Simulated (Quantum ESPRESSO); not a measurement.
Records of electronic-structure calculations. Some values are withheld and marked by numbers in brackets.

### LiPF6 (R-3): cell and dielectric tensors by ph.x

Symmetry: R-3, No. 148, trigonal system. The conventional cell has a = 4.870 Å, b = 4.870 Å, c = 12.645 Å, α = 90.00°, β = 90.00°, γ = 120.00°. Nearest to Li lie 6 F at 2.02 Å. Nearest to P lie 6 F at 1.63 Å. Nearest to F lie 1 P at 1.63 Å and 1 Li at 2.02 Å. Farther neighbours and most contacts between anions are not listed.

```
CELL_PARAMETERS angstrom
2.43496 1.40582 4.21492
-2.43496 1.40582 4.21492
0.00000 -2.81165 4.21492
ATOMIC_POSITIONS crystal
Li 0.50000 0.50000 0.50000
P 0.00000 0.00000 0.00000
F 0.67901 0.87980 0.21852
F 0.87980 0.21852 0.67901
F 0.21852 0.67901 0.87980
F 0.12020 0.78148 0.32099
F 0.78148 0.32099 0.12020
F 0.32099 0.12020 0.78148
```

- method: Quantum ESPRESSO plane-wave DFT, PBEsol, GBRV 1.5 PBEsol potentials; DFPT dielectric tensors, Born charges and zone-centre modes of the host (and 1 further level or step)
- program: Quantum ESPRESSO 7.5
- settings of one run: pp set GBRV 1.5 PBEsol, k points 6x6x6 Gamma-centred, cutoff 544.228 eV, 29 bands, valence Li: 3.0, F: 7.0, P: 5.0 e, potential kinds Li: us, F: us, P: us, cell from relaxed with Quantum ESPRESSO at this level in an earlier run
- cost: 2 runs, 17 min in all on 8 MPI ranks of Arm Neoverse V2, shared host (the runs of this entry)
- electronic dielectric constant, mean: [1]
- static dielectric constant, mean: 5.26
- lowest optical mode: 93 cm⁻¹
- highest optical mode without the long-range field: 805 cm⁻¹

**How SiC (F-43m) screens a charge (Quantum ESPRESSO)**

The structure is cubic, space group F-43m (No. 216). Conventional cell: a = 4.356 Å, b = 4.356 Å, c = 4.356 Å, α = 90.00°, β = 90.00°, γ = 90.00°. Si has 4 C at 1.89 Å nearest. Nearest to C lie 4 Si at 1.89 Å. Farther neighbours are not listed.

| Property | Result |
| --- | --- |
| method | Quantum ESPRESSO plane-wave DFT, PBEsol, GBRV 1.5 PBEsol potentials; DFPT dielectric tensors, Born charges and zone-centre modes of the host (and 1 further level or step) |
| program | Quantum ESPRESSO 7.5 |
| settings of one run | pp set GBRV 1.5 PBEsol, k points 10x10x10 Gamma-centred, cutoff 544.228 eV, 8 bands, potential files C: c_pbesol_v1.2.uspp.F.UPF, Si: si_pbesol_v1.uspp.F.UPF, valence C: 4.0, Si: 4.0 e, potential kinds C: us, Si: us, cell from relaxed with Quantum ESPRESSO at this level in an earlier run |
| cost | 2 runs, 16 s in all on 8 MPI ranks of Arm Neoverse V2, shared host (the runs of this entry) |
| electronic dielectric constant, mean | 7.08 |
| static dielectric constant, mean | 10.45 |
| lowest optical mode | 789 cm⁻¹ |
| highest optical mode without the long-range field | 789 cm⁻¹ |

The electrons alone screen by 7.08 on average and the ions raise this to 10.45, so the ions give 32 % of the static constant. All optical modes are real, so the cell is stable against zone-centre distortions; other wavevectors weren't tested.

Fill in the bracketed values.

[1] electronic dielectric constant, mean (LiPF6 (R-3)): 1.94. The electrons alone screen by 1.94 on average and the ions raise this to 5.26, so the ions give 63 % of the static constant.

[Logs are printed without paths, hosts, clocks, repeated set-up lines and the standing remarks that a program may print on its own settings, such as how far it seeks lower states.]

[Hosts, paths, dates, database ids (printed as entryN), source tags and the programs' standing remarks are cut or masked in the printed files.]
